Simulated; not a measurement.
# Band gap of MgSiN2 (Pna2_1) from density functionals to GW

Wanted: a ladder of band gaps for MgSiN2 (Pna2_1), from density functionals to G0W0.

Calculated with an electronic-structure code; density functionals, hybrids and G0W0, plane waves, PAW.

Most raw output is cut from this account.

In doubt: masses and optical values from hybrid runs of this build are listed as unsure (steps 7, 8), which bears on the screening that GW takes from such a start.

**1. Set-up**

It takes space group Pna2_1 (No. 33, orthorhombic). The conventional cell has a = 5.271 Å, b = 6.469 Å, c = 4.984 Å, α = 90.00°, β = 90.00°, γ = 90.00°. Mg has 4 N at 2.06 to 2.13 Å nearest. Si has 4 N at 1.73 to 1.77 Å nearest. Nearest to N lie 2 Si at 1.73 to 1.74 Å and 2 Mg at 2.06 to 2.07 Å. Nearest to N lie 2 Si at 1.76 to 1.77 Å and 2 Mg at 2.10 to 2.13 Å. Farther neighbours and most contacts between anions are not listed.

Structure file:

```cif
data_structure
_symmetry_space_group_name_H-M 'P 1'
_symmetry_Int_Tables_number 1
_cell_length_a 5.2708
_cell_length_b 6.4692
_cell_length_c 4.9840
_cell_angle_alpha 90.000
_cell_angle_beta 90.000
_cell_angle_gamma 90.000
_cell_volume 169.94
loop_
_atom_site_label
_atom_site_type_symbol
_atom_site_fract_x
_atom_site_fract_y
_atom_site_fract_z
_atom_site_occupancy
Mg1 Mg 0.08448 0.62255 0.98660 1
Mg2 Mg 0.91552 0.37745 0.48660 1
Mg3 Mg 0.41552 0.12255 0.48660 1
Mg4 Mg 0.58448 0.87745 0.98660 1
Si5 Si 0.06930 0.12490 0.00000 1
Si6 Si 0.93070 0.87510 0.50000 1
Si7 Si 0.43070 0.62490 0.50000 1
Si8 Si 0.56930 0.37510 0.00000 1
N9 N 0.04855 0.09562 0.34720 1
N10 N 0.95145 0.90438 0.84720 1
N11 N 0.45145 0.59562 0.84720 1
N12 N 0.54855 0.40438 0.34720 1
N13 N 0.10859 0.65527 0.41020 1
N14 N 0.89141 0.34473 0.91020 1
N15 N 0.39141 0.15527 0.91020 1
N16 N 0.60859 0.84473 0.41020 1
```

The cell and positions come from the Crystallography Open Database and are kept as given unless a step says otherwise.

The logs state that the PAW files were generated under PBE.

**2. LDA on the 4×4×6 mesh**

Levels along a band path and on the mesh show where this functional puts the band edges.

This step: DFT, LDA, plane waves, PAW; PAW set soft_1.

input.yaml reads:

```yaml
crystal:
  lattice:
    - [5.27078, 0.0, 0.0]
    - [0.0, 6.46916, 0.0]
    - [0.0, 0.0, 4.98401]
  atoms:
    - { symbol: Mg, position: [0.08448, 0.62255, 0.9866] }
    - { symbol: Mg, position: [0.91552, 0.37745, 0.4866] }
    - { symbol: Mg, position: [0.41552, 0.12255, 0.4866] }
    - { symbol: Mg, position: [0.58448, 0.87745, 0.9866] }
    - { symbol: Si, position: [0.0693, 0.1249, 0.0] }
    - { symbol: Si, position: [0.9307, 0.8751, 0.5] }
    - { symbol: Si, position: [0.4307, 0.6249, 0.5] }
    - { symbol: Si, position: [0.5693, 0.3751, 0.0] }
    - { symbol: "N", position: [0.04855, 0.09562, 0.3472] }
    - { symbol: "N", position: [0.95145, 0.90438, 0.8472] }
    - { symbol: "N", position: [0.45145, 0.59562, 0.8472] }
    - { symbol: "N", position: [0.54855, 0.40438, 0.3472] }
    - { symbol: "N", position: [0.10859, 0.65527, 0.4102] }
    - { symbol: "N", position: [0.89141, 0.34473, 0.9102] }
    - { symbol: "N", position: [0.39141, 0.15527, 0.9102] }
    - { symbol: "N", position: [0.60859, 0.84473, 0.4102] }
kpoints:
  mp_grid: { grid: [4, 4, 6] }
  band_path:
    path:
      - [[0.0, 0.0, 0.0], [0.5, 0.0, 0.0], [0.5, 0.5, 0.0], [0.0, 0.5, 0.0], [0.0, 0.0, 0.0], [0.0, 0.0, 0.5], [0.5, 0.0, 0.5], [0.5, 0.5, 0.5], [0.0, 0.5, 0.5], [0.0, 0.0, 0.5]]
      - [[0.5, 0.0, 0.0], [0.5, 0.0, 0.5]]
      - [[0.0, 0.5, 0.0], [0.0, 0.5, 0.5]]
      - [[0.5, 0.5, 0.0], [0.5, 0.5, 0.5]]
    npoints: 10
hamiltonian:
  xc: lda
  pseudopotentials: { kind: paw, paw: { folder: soft_1 }, xc_functional: pbe }
scf:
  occupations: { method: fermi_dirac, width: 0.02 }
  n_extra_bands: 9
output:
  eigenvalues: true
  write_density: true
  write_potential: true
  elf: true
  volumetric_format: npy
```

Command:

```console
dft run input.yaml --threads 3 --pin off --max-ram 92160MiB --backend cuda --events-out ev --progress --plain --runs-dir out --devices 1 --max-vram 13GiB
```

Run time: 18 s. Hardware: 1 × NVIDIA H100 80GB HBM3 (shared by 6 runs) with 3 threads of AMD EPYC 7R13 (Zen 3), shared host; peak memory 1 GiB.

Numbers from this step:

```yaml
filled_bands: 48
gap: 4.129 eV
valence_top_at: T
conduction_bottom_at: Γ
least_direct_gap: 4.568 eV
```

Over mesh and path the gap is 4.129 eV, from k = (0.000, 0.500, 0.500) to k = Γ. The least direct gap found is 4.568 eV, at k = Γ.

**3. r2SCAN on the 4×4×6 mesh**

r2SCAN is a meta-GGA: it depends on the kinetic-energy density as well as on the density and its gradient.

This step: DFT, r2SCAN, plane waves, PAW; PAW set soft_1.

Changes to input.yaml since step 2:

```diff
@@ -26,12 +26,16 @@
     path:
-      - [[0.0, 0.0, 0.0], [0.5, 0.0, 0.0], [0.5, 0.5, 0.0], [0.0, 0.5, 0.0], [0.0, 0.0, 0.0], [0.0, 0.0, 0.5], [0.5, 0.0, 0.5], [0.5, 0.5, 0.5], [0.0, 0.5, 0.5], [0.0, 0.0, 0.5]]
-      - [[0.5, 0.0, 0.0], [0.5, 0.0, 0.5]]
-      - [[0.0, 0.5, 0.0], [0.0, 0.5, 0.5]]
-      - [[0.5, 0.5, 0.0], [0.5, 0.5, 0.5]]
-    npoints: 10
+      - [0.0, 0.0, 0.0]
+      - [0.5, 0.0, 0.0]
+      - [0.5, 0.5, 0.0]
+      - [0.0, 0.5, 0.0]
+      - [0.0, 0.0, 0.5]
+      - [0.5, 0.0, 0.5]
+      - [0.5, 0.5, 0.5]
+      - [0.0, 0.5, 0.5]
+    npoints: 1
 hamiltonian:
-  xc: lda
-  pseudopotentials: { kind: paw, paw: { folder: soft_1 }, xc_functional: pbe }
+  xc: r2scan
+  pseudopotentials: { kind: paw, paw: { folder: soft_1 } }
 scf:
-  occupations: { method: fermi_dirac, width: 0.02 }
+  occupations: { method: fixed }
   n_extra_bands: 9
@@ -39,5 +43 @@
   eigenvalues: true
-  write_density: true
-  write_potential: true
-  elf: true
-  volumetric_format: npy
```

Elapsed: 10 s, on 1 × NVIDIA H100 80GB HBM3 (shared by 6 runs) with 3 threads; peak memory 1.1 GiB.

This step gave:

```yaml
gap: 4.743 eV
valence_top_at: T
conduction_bottom_at: Γ
least_direct_gap: 5.172 eV
```

Over mesh and listed points the gap is 4.743 eV, from k = (0.000, 0.500, 0.500) to k = Γ. The least direct gap found is 5.172 eV, at k = Γ. r2SCAN against LDA: 4.743 − 4.129 = +0.614 eV. The runs also differ in plane-wave cutoff (420 eV and 500 eV), so how much of this comes from the functional alone is not known.

**4. HSE06 on the 4×2×4 mesh**

HSE06 mixes in a quarter of exact exchange at short range.

This step: DFT, HSE06, plane waves, PAW; PAW set soft_1.

Changes to input.yaml since step 3:

```diff
@@ -23,3 +23,3 @@
 kpoints:
-  mp_grid: { grid: [4, 4, 6] }
+  mp_grid: { grid: [4, 2, 4] }
   band_path:
@@ -36,3 +36,3 @@
 hamiltonian:
-  xc: r2scan
+  xc: hse06
   pseudopotentials: { kind: paw, paw: { folder: soft_1 } }
```

The job ended after 45 s (1 × NVIDIA H100 80GB HBM3 (shared by 6 runs) with 3 threads; peak memory 1.6 GiB).

This step gave:

```
gap                     : 5.514 eV
valence top at          : T
conduction bottom at    : Γ
least direct gap        : 5.974 eV
exact-exchange fraction : 0.25
```

Over mesh and listed points the gap is 5.514 eV, from k = (0.000, 0.500, 0.500) to k = Γ. The least direct gap found is 5.974 eV, at k = Γ. HSE06 against LDA: 5.514 − 4.129 = +1.385 eV. The runs also differ in mesh (4×4×6 and 4×2×4), so how much of this comes from the functional alone is not known.

**5. PBE0 on the 4×2×4 mesh**

PBE0 mixes in a quarter of exact exchange at all distances.

This step: DFT, PBE0, plane waves, PAW; PAW set soft_1.

Changes to input.yaml since step 4:

```diff
@@ -36,3 +36,3 @@
 hamiltonian:
-  xc: hse06
+  xc: pbe0
   pseudopotentials: { kind: paw, paw: { folder: soft_1 } }
```

Run time: 55 s. Hardware: 1 × NVIDIA H100 80GB HBM3 (shared by 6 runs) with 3 threads; peak memory 1.6 GiB.

This step gave:

| Quantity | Value |
| --- | --- |
| gap | 6.248 eV |
| valence top at | T |
| conduction bottom at | Γ |
| least direct gap | 6.714 eV |
| exact-exchange fraction | 0.25 |

Over mesh and listed points the gap is 6.248 eV, from k = (0.000, 0.500, 0.500) to k = Γ. The least direct gap found is 6.714 eV, at k = Γ. PBE0 against HSE06: 6.248 − 5.514 = +0.734 eV, with the same mesh, files and cutoff, and both edges at the same k points.

**6. G0W0@LDA, 4×2×4 mesh, 931 empty bands, screening to 180 eV, PAW set soft_1 files**

G0W0 replaces the xc potential by a self-energy built once from the orbitals of the start. Levels are corrected in the window of bands that the input names, at points of the mesh.

This step: G0W0 on LDA, plane waves, PAW; PAW set soft_1.

Changes to input.yaml since step 5:

```diff
@@ -24,20 +24,12 @@
   mp_grid: { grid: [4, 2, 4] }
-  band_path:
-    path:
-      - [0.0, 0.0, 0.0]
-      - [0.5, 0.0, 0.0]
-      - [0.5, 0.5, 0.0]
-      - [0.0, 0.5, 0.0]
-      - [0.0, 0.0, 0.5]
-      - [0.5, 0.0, 0.5]
-      - [0.5, 0.5, 0.5]
-      - [0.0, 0.5, 0.5]
-    npoints: 1
 hamiltonian:
-  xc: pbe0
-  pseudopotentials: { kind: paw, paw: { folder: soft_1 } }
+  xc: lda
+  pseudopotentials: { kind: paw, paw: { folder: soft_1 }, xc_functional: pbe }
 scf:
   occupations: { method: fixed }
-  n_extra_bands: 9
-output:
-  eigenvalues: true
+gw:
+  n_empty_bands: 931
+  ecut_chi: 180.0
+  qp_bands: [v4, c4]
+  qp_kpoints: band_edges
+  screening: { model: contour_deformation }
```

The job ended after 78 s (1 × NVIDIA H100 80GB HBM3 (shared by 6 runs) with 3 threads; peak memory 4.2 GiB).

This step gave:

```
bands summed                                    : 979
RPA ε∞ on this mesh (eigenvalues)               : 4.194, 4.203, 4.251
plane waves in the screening matrix             : 931
G0W0 gap over the corrected points              : 5.775 eV
k of the valence top                            : 0, -0.5, -0.5
k of the conduction bottom                      : 0, 0, 0
starting gap on the mesh                        : 4.128 eV
Z at the valence top                            : 0.7770
Z at the conduction bottom                      : 0.8151
least direct G0W0 gap over the corrected points : 6.259 eV
```

Over all 18 irreducible mesh points the G0W0 gap is 5.775 eV, from k = (0.000, -0.500, -0.500) to k = Γ. The LDA gap of this run on the mesh is 4.128 eV. The two states that bound the G0W0 gap lie that far apart at the start, so the correction of the gap is 5.775 − 4.128 = +1.647 eV.

**7. G0W0@HSE06, 4×2×4 mesh, 931 empty bands, screening to 180 eV, PAW set soft_1 files**

This step: G0W0 on HSE06, plane waves, PAW; PAW set soft_1.

Changes to input.yaml since step 6:

```diff
@@ -25,4 +25,4 @@
 hamiltonian:
-  xc: lda
-  pseudopotentials: { kind: paw, paw: { folder: soft_1 }, xc_functional: pbe }
+  xc: hse06
+  pseudopotentials: { kind: paw, paw: { folder: soft_1 } }
 scf:
```

Wall time 4.8 min (1 × NVIDIA H100 80GB HBM3 (shared by 6 runs) with 3 threads); peak memory 4.7 GiB.

This step gave:

| Quantity | Value |
| --- | --- |
| bands summed | 979 |
| RPA ε∞ on this mesh (eigenvalues) | 3.471, 3.483, 3.522 |
| plane waves in the screening matrix | 931 |
| G0W0 gap over the corrected points | 6.429 eV |
| k of the valence top | 0, -0.5, -0.5 |
| k of the conduction bottom | 0, 0, 0 |
| starting gap on the mesh | 5.514 eV |
| Z at the valence top | 0.8068 |
| Z at the conduction bottom | 0.8415 |
| least direct G0W0 gap over the corrected points | 6.923 eV |

Over all 18 irreducible mesh points the G0W0 gap is 6.429 eV, from k = (0.000, -0.500, -0.500) to k = Γ. The HSE06 gap of this run on the mesh is 5.514 eV. The two states that bound the G0W0 gap lie that far apart at the start, so the correction of the gap is 6.429 − 5.514 = +0.915 eV. G0W0@HSE06 against G0W0@LDA with 979 bands: 6.429 − 5.775 = +0.654 eV, with the same mesh, files and cutoffs, and both edges at the same k points.

**8. G0W0@PBE0, 4×2×4 mesh, 931 empty bands, screening to 180 eV, PAW set soft_1 files**

This step: G0W0 on PBE0, plane waves, PAW; PAW set soft_1.

Changes to input.yaml since step 7:

```diff
@@ -25,3 +25,3 @@
 hamiltonian:
-  xc: hse06
+  xc: pbe0
   pseudopotentials: { kind: paw, paw: { folder: soft_1 } }
```

Run time: 5.4 min. Hardware: 1 × NVIDIA H100 80GB HBM3 (shared by 6 runs) with 3 threads; peak memory 4.7 GiB; 6.7 min of CPU time.

This step gave:

* bands summed: 979
* RPA ε∞ on this mesh (eigenvalues): 3.305, 3.319, 3.354
* plane waves in the screening matrix: 931
* G0W0 gap over the corrected points: 6.638 eV
* k of the valence top: 0, -0.5, -0.5
* k of the conduction bottom: 0, 0, 0
* starting gap on the mesh: 6.248 eV
* Z at the valence top: 0.8162
* Z at the conduction bottom: 0.8492
* least direct G0W0 gap over the corrected points: 7.135 eV

Over all 18 irreducible mesh points the G0W0 gap is 6.638 eV, from k = (0.000, -0.500, -0.500) to k = Γ. The PBE0 gap of this run on the mesh is 6.248 eV. The two states that bound the G0W0 gap lie that far apart at the start, so the correction of the gap is 6.638 − 6.248 = +0.390 eV. G0W0@PBE0 against G0W0@HSE06 with 979 bands: 6.638 − 6.429 = +0.209 eV, with the same mesh, files and cutoffs, and both edges at the same k points.

**9. All levels together**

Each gap is the least one over the points named; times are wall times on shared hosts, not benchmarks. A G0W0 time includes the run's own self-consistent start. Runs with listed points see these and the mesh alone, so an edge that moves elsewhere is missed. Rows marked * are further runs, not shown as steps, whose inputs differ from the G0W0 step on the same start in the columns given; solver thresholds can differ too. Symmetry makes (0.000, 0.500, 0.500) and (0.000, -0.500, -0.500) one point.

| level | mesh | files, cutoff | bands summed, screening | points | gap (eV) | valence top | conduction bottom | least direct gap (eV) | time |
| --- | --- | --- | --- | --- | --- | --- | --- | --- | --- |
| LDA | 4×4×6 | soft_1 PAW, 420 eV | - | mesh and path | 4.129 | (0.000, 0.500, 0.500) | Γ | 4.568 | 18 s |
| r2SCAN | 4×4×6 | soft_1 PAW, 500 eV | - | mesh and listed points | 4.743 | (0.000, 0.500, 0.500) | Γ | 5.172 | 10 s |
| HSE06 | 4×2×4 | soft_1 PAW, 420 eV | - | mesh and listed points | 5.514 | (0.000, 0.500, 0.500) | Γ | 5.974 | 45 s |
| PBE0 | 4×2×4 | soft_1 PAW, 420 eV | - | mesh and listed points | 6.248 | (0.000, 0.500, 0.500) | Γ | 6.714 | 55 s |
| G0W0@LDA* | 4×2×4 | soft_1 PAW, 420 eV | 201, 54 eV | all 18 irreducible mesh points | 5.385 | (0.000, -0.500, -0.500) | Γ | 5.844 | 21 s |
| G0W0@LDA* | 4×2×4 | soft_1 PAW, 420 eV | 481, 108 eV | all 18 irreducible mesh points | 5.665 | (0.000, -0.500, -0.500) | Γ | 6.150 | 30 s |
| G0W0@LDA | 4×2×4 | soft_1 PAW, 420 eV | 979, 180 eV | all 18 irreducible mesh points | 5.775 | (0.000, -0.500, -0.500) | Γ | 6.259 | 78 s |
| G0W0@LDA* | 2×2×2 | soft_1 PAW, 420 eV | 481, 108 eV | all 8 irreducible mesh points | 5.672 | (0.000, -0.500, -0.500) | Γ | 6.164 | 20 s |
| G0W0@HSE06 | 4×2×4 | soft_1 PAW, 420 eV | 979, 180 eV | all 18 irreducible mesh points | 6.429 | (0.000, -0.500, -0.500) | Γ | 6.923 | 4.8 min |
| G0W0@PBE0 | 4×2×4 | soft_1 PAW, 420 eV | 979, 180 eV | all 18 irreducible mesh points | 6.638 | (0.000, -0.500, -0.500) | Γ | 7.135 | 5.4 min |

**10. Summary of results**

- LDA, over mesh and path: 4.129 eV
- r2SCAN, over mesh and listed points: 4.743 eV
- HSE06, over mesh and listed points: 5.514 eV
- PBE0, over mesh and listed points: 6.248 eV
- G0W0@LDA (979 bands, 4×2×4), over all 18 irreducible mesh points: 5.775 eV
- G0W0@HSE06, over all 18 irreducible mesh points: 6.429 eV
- G0W0@PBE0, over all 18 irreducible mesh points: 6.638 eV
- known limits: finite bands, screening cutoff and k mesh; no spin-orbit coupling in G0W0

What this shows: The rows run from 4.129 eV (LDA) to 6.638 eV (G0W0@PBE0). They differ in mesh, plane-wave cutoff, bands and screening cutoff of G0W0 and the points over which the gap was sought as well as in level, so only pairs that share these are like for like. PBE0 against HSE06: 6.248 − 5.514 = +0.734 eV, with the same mesh, files and cutoff, and both edges at the same k points. G0W0@HSE06 against G0W0@LDA with 979 bands: 6.429 − 5.775 = +0.654 eV, with the same mesh, files and cutoffs, and both edges at the same k points. G0W0@PBE0 against G0W0@HSE06 with 979 bands: 6.638 − 6.429 = +0.209 eV, with the same mesh, files and cutoffs, and both edges at the same k points. G0W0@LDA (979 bands, 4×2×4) moves the gap of its own start on the mesh by 5.775 − 4.128 = +1.647 eV, between the same two levels. Both edges that LDA shows over mesh and path lie at k points where levels were corrected. Levels at other points were not corrected, so a lower G0W0 gap elsewhere in the zone is not ruled out. G0W0@HSE06 moves the gap of its own start on the mesh by 6.429 − 5.514 = +0.915 eV, between the same two levels. Both edges that HSE06 shows over mesh and listed points lie at k points where levels were corrected. Levels at other points were not corrected, so a lower G0W0 gap elsewhere in the zone is not ruled out. G0W0@PBE0 moves the gap of its own start on the mesh by 6.638 − 6.248 = +0.390 eV, between the same two levels. Both edges that PBE0 shows over mesh and listed points lie at k points where levels were corrected. Levels at other points were not corrected, so a lower G0W0 gap elsewhere in the zone is not ruled out. For G0W0@LDA: from 201 bands and 54 eV to 979 bands and 180 eV the gap moves by 5.775 − 5.385 = +0.390 eV (rung by rung 5.385, 5.665, 5.775 eV); bands and screening cutoff rise together, so their parts are not told apart. A line in one over the bands through the two highest rungs gives 5.775 + (5.775 − 5.665) × 481 / (979 − 481) = 5.881 eV, and through the pair below 5.665 + (5.665 − 5.385) × 201 / (481 − 201) = 5.866 eV. The two agree within 0.03 eV and the same two states bound the gap in each rung, so 5.881 eV is taken as an estimate of the limit on this mesh. The other G0W0 rows are shown at one basis each (979 bands), so their distance from the limit is not known here. With the 2×2×2 mesh in place of the 4×2×4 mesh and all else as in the G0W0@LDA row with 481 bands, the gap differs by 5.672 − 5.665 = +0.007 eV, and that of the start by 4.127 − 4.128 = −0.001 eV. The G0W0 runs are scalar-relativistic. G0W0@LDA runs of this series with other atomic data on the same mesh, not shown as steps, give 5.836 eV (hard PAW, 870 eV, 1429 bands, screening to 234 eV); where bands and cutoffs differ too, the part of the files is not isolated.

[Paths, hosts, dates, memory and timing lines, banners, echoed tables and standing remarks are left out of the program output.]

[Logs are printed without paths, hosts, clocks, repeated set-up lines and the standing remarks that a program may print on its own settings, such as how far it seeks lower states.]

[Runs of the session that timed out or met a known fault of the program may be left out.]

[Cells called generated may have been cut or substituted from an entry of the Crystallography Open Database or the Materials Project.]

[Hosts, paths, dates, database ids (printed as entryN), source tags and the programs' standing remarks are cut or masked in the printed files.]

[Where an RPA ε∞ is given, it is that of the G0W0 mesh and is not shown converged in it. Names of k-points follow the symmetry that the program found, which can be lower than the space group named. Band edges on a path are those of the sampled points; other points can move an edge, and change direct to indirect where valleys lie close.]

[Hybrid gaps are those of their k-mesh and are not shown converged in it.]
